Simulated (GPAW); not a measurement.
# HRh: which magnetic order is lowest

Wanted: the moments of HRh and the energy of each order that was tried.

Main program and level: GPAW 26.7.0; PBE; plane waves with GPAW's PAW setups, scalar-relativistic.

Most raw output is cut from this account.

### Step 1. The structure

The structure is cubic, space group Fm-3m (No. 225). Conventional cell: a = 4.025 Å, b = 4.025 Å, c = 4.025 Å, α = 90.00°, β = 90.00°, γ = 90.00°. Nearest to H lie 6 Rh at 2.01 Å. Rh has 6 H at 2.01 Å nearest. Farther neighbours are not listed.

Structure file:

```cif
data_structure
_symmetry_space_group_name_H-M 'P 1'
_symmetry_Int_Tables_number 1
_cell_length_a 2.8461
_cell_length_b 2.8461
_cell_length_c 2.8461
_cell_angle_alpha 60.000
_cell_angle_beta 60.000
_cell_angle_gamma 60.000
_cell_volume 16.30
loop_
_atom_site_label
_atom_site_type_symbol
_atom_site_fract_x
_atom_site_fract_y
_atom_site_fract_z
_atom_site_occupancy
H1 H 0.50000 0.50000 0.50000 1
Rh2 Rh 0.00000 0.00000 0.00000 1
```

The cell comes from a database of computed structures and need not be the stable phase.

### Step 2. Run 1 (ferro +)

Parallel moments need no larger cell; this start tests for a ferromagnetic state only.

order1.py reads:

```python
import json
import numpy as np
from ase import Atoms
from ase.parallel import paropen, parprint
from gpaw import GPAW

atoms = Atoms(['H', 'Rh'],
    cell=[[0.0, 2.01247888, 2.01247888],
         [2.01247888, 0.0, 2.01247888],
         [2.01247888, 2.01247888, 0.0]],
    scaled_positions=[[0.5, 0.5, 0.5],
         [0.0, 0.0, 0.0]],
    pbc=True,
    magmoms=[0.0, 1.0])
atoms.calc = GPAW(mode={'name': 'pw', 'ecut': 550},
    xc='PBE',
    kpts={'size': (12, 12, 12), 'gamma': True},
    occupations={'name': 'fermi-dirac', 'width': 0.05},
    convergence={'density': 1e-05, 'energy': 1e-05},
    maxiter=200,
    symmetry={'tolerance': 1e-4},
    txt='order1.txt')
e = atoms.get_potential_energy(force_consistent=True)
res = {'free_energy': e, 'energy_sigma0': atoms.get_potential_energy(), 'fermi_energy': atoms.calc.get_fermi_level()}
res['moments'] = atoms.get_magnetic_moments().tolist()
res['total'] = atoms.get_magnetic_moment()
parprint('site moments (muB):', np.round(res['moments'], 3))
parprint(f"total moment: {res['total']:.3f} muB")
parprint(f'free energy: {e:.6f} eV')
atoms.calc.write('order1.gpw')
n = atoms.calc.get_pseudo_density()
up, down = (atoms.calc.get_pseudo_density(spin=i) for i in (0, 1))
np.savez('grids.npz', density=n, spin=up - down)
with paropen('results.json', 'w') as f:
    json.dump(res, f)
```

Run with:

```bash
$ OMP_NUM_THREADS=1 python3 order1.py > order1.log
```

Run time: 29 s. Hardware: 1 MPI rank of Intel Xeon Platinum 8559C (Emerald Rapids), shared host; peak memory 0.16 GiB.

Numbers from this step:

```
final state : non-magnetic
```

After 21 cycles the seed has died away: no moment is left.

### Step 3. Run 2 (antiferro q=(0,1/2,1/2) +-)

Another pattern of signs weighs the neighbour shells otherwise.

The cell is doubled to 4 atoms to hold this order. Its mesh is chosen so that both cells sample the same points.

order2.py is the script of step 2 with these lines changed:

```diff
@@ -6,13 +6,15 @@
 
-atoms = Atoms(['H', 'Rh'],
+atoms = Atoms(['H', 'H', 'Rh', 'Rh'],
     cell=[[0.0, 2.01247888, 2.01247888],
-         [2.01247888, 0.0, 2.01247888],
-         [2.01247888, 2.01247888, 0.0]],
-    scaled_positions=[[0.5, 0.5, 0.5],
-         [0.0, 0.0, 0.0]],
+         [4.02495776, 0.0, 4.02495776],
+         [4.02495776, 2.01247888, 2.01247888]],
+    scaled_positions=[[0.5, 0.0, 0.5],
+         [0.5, 0.5, 0.5],
+         [0.0, 0.0, 0.0],
+         [0.0, 0.5, 0.0]],
     pbc=True,
-    magmoms=[0.0, 1.0])
+    magmoms=[0.0, 0.0, 1.0, -1.0])
 atoms.calc = GPAW(mode={'name': 'pw', 'ecut': 550},
     xc='PBE',
-    kpts={'size': (12, 12, 12), 'gamma': True},
+    kpts={'size': (12, 6, 12), 'gamma': True},
     occupations={'name': 'fermi-dirac', 'width': 0.05},
@@ -21,3 +23,3 @@
     symmetry={'tolerance': 1e-4},
-    txt='order1.txt')
+    txt='order2.txt')
 e = atoms.get_potential_energy(force_consistent=True)
@@ -29,3 +31,3 @@
 parprint(f'free energy: {e:.6f} eV')
-atoms.calc.write('order1.gpw')
+atoms.calc.write('order2.gpw')
 n = atoms.calc.get_pseudo_density()
```

Run with:

```bash
$ OMP_NUM_THREADS=1 python3 order2.py > order2.log
```

The job ended after 5.2 min (1 MPI rank; peak memory 0.46 GiB).

The program warns that the cell vectors are strongly skewed. A reduced cell would be the safer input.

The spin moment in the augmentation sphere vanishes on all atoms.

Read from the output:

```yaml
final_state: non-magnetic
```

It ends in the same state without moments as the first start; the 0.13 meV between them is numerical noise.

### Step 4. Order 3, typed as no spin polarisation

A run without seeds gives the energy of the state without moments.

nospin.py reads:

```python
import json
import numpy as np
from ase import Atoms
from ase.parallel import paropen, parprint
from gpaw import GPAW

atoms = Atoms(['H', 'Rh'],
    cell=[[0.0, 2.01247888, 2.01247888],
         [2.01247888, 0.0, 2.01247888],
         [2.01247888, 2.01247888, 0.0]],
    scaled_positions=[[0.5, 0.5, 0.5],
         [0.0, 0.0, 0.0]],
    pbc=True)
atoms.calc = GPAW(mode={'name': 'pw', 'ecut': 550},
    xc='PBE',
    kpts={'size': (12, 12, 12), 'gamma': True},
    occupations={'name': 'fermi-dirac', 'width': 0.05},
    convergence={'density': 1e-05, 'energy': 1e-05},
    maxiter=200,
    symmetry={'tolerance': 1e-4},
    txt='nospin.txt')
e = atoms.get_potential_energy(force_consistent=True)
res = {'free_energy': e, 'energy_sigma0': atoms.get_potential_energy(), 'fermi_energy': atoms.calc.get_fermi_level()}
parprint(f'free energy: {e:.6f} eV')
atoms.calc.write('nospin.gpw')
with paropen('results.json', 'w') as f:
    json.dump(res, f)
```

Run with:

```bash
$ OMP_NUM_THREADS=1 python3 nospin.py > nospin.log
```

It took 8.1 s on 1 MPI rank; peak memory 0.15 GiB.

Numbers from this step:

| Item | Value |
| --- | --- |
| final state | non-magnetic (no spin polarisation) |

It ends in the same state without moments as the first start; the 3.8e-7 meV between them is numerical noise.

### Step 5. A faulty input

A slip in the input shows what the program catches and what it lets pass.

run.py reads:

```python
import json
import numpy as np
from ase import Atoms
from ase.parallel import paropen, parprint
from gpaw import GPAW

atoms = Atoms(['H', 'Rh'],
    cell=[[0.0, 2.01247888, 2.01247888],
         [2.01247888, 0.0, 2.01247888],
         [2.01247888, 2.01247888, 0.0]],
    positions=[[0.5, 0.5, 0.5],
         [0.0, 0.0, 0.0]],
    pbc=True,
    magmoms=[0.0, 1.0])
atoms.calc = GPAW(mode={'name': 'pw', 'ecut': 550},
    xc='PBE',
    kpts={'size': (12, 12, 12), 'gamma': True},
    occupations={'name': 'fermi-dirac', 'width': 0.05},
    convergence={'density': 1e-05, 'energy': 1e-05},
    maxiter=75,
    symmetry={'tolerance': 1e-4},
    txt='run.txt')
e = atoms.get_potential_energy(force_consistent=True)
res = {'free_energy': e, 'energy_sigma0': atoms.get_potential_energy(), 'fermi_energy': atoms.calc.get_fermi_level()}
res['moments'] = atoms.get_magnetic_moments().tolist()
res['total'] = atoms.get_magnetic_moment()
parprint('site moments (muB):', np.round(res['moments'], 3))
parprint(f"total moment: {res['total']:.3f} muB")
parprint(f'free energy: {e:.6f} eV')
atoms.calc.write('run.gpw')
with paropen('results.json', 'w') as f:
    json.dump(res, f)
```

Run with:

```bash
$ OMP_NUM_THREADS=1 python3 run.py > run.log
```

Run time: 37 s. Hardware: 1 MPI rank; peak memory 0.19 GiB.

The run converged, but its input is faulty, so its numbers are not to be trusted.

The fault in the input: positions typed as Cartesian.

The largest moment is 0 μB against 0 μB in the first run, and the free energy lies +16.1 eV from it.

Fractions read as ångström crowd the atoms near the origin; scaled_positions is the keyword for fractions.

### Step 6. The states side by side

These are free energies at a smearing of 0.05 eV, so its entropy term is in the differences. They are divided by the number of seeded atoms, so that cells of unlike size compare. Wavevectors q in the names are fractions of the reciprocal vectors of the first run's cell.

Orders:

| start | final state | typed order kept | energy over the lowest (meV a seeded atom) | largest site moment (μB) | net moment (μB a primitive cell) | mesh matched | CPU time (s) |
| --- | --- | --- | --- | --- | --- | --- | --- |
| ferro + | non-magnetic | no | 0.1281 | 3.62e-4 | 3.58e-4 | yes | 28.63 |
| antiferro q=(0,1/2,1/2) +- | non-magnetic | no | 0 | 0 | 0 | yes | 310.7 |
| no spin polarisation | non-magnetic | - | 0.1281 | 0 | 0 | yes | 8.01 |

### Step 7. Outcome

| Property | Result |
| --- | --- |
| lowest state found | non-magnetic (typed antiferro q=(0,1/2,1/2) +-) |
| largest site moment | 0 μB |

In words: The lowest state carries no moment above 0.15 μB, and no start kept one. This is the lowest of 3 finished starts, no proof of the ground state.

[Logs and program files are shortened in this print: banners, set-up blocks, solver, clock and traceback lines can be left out without a mark of their own.]

[Logs are printed without paths, hosts, clocks, repeated set-up lines and the standing remarks that a program may print on its own settings, such as how far it seeks lower states.]

[Hosts, paths, dates, database ids (printed as entryN), source tags and the programs' standing remarks are cut or masked in the printed files.]

[Where a cell is said to come from a database of computed structures, the database is the Materials Project.]
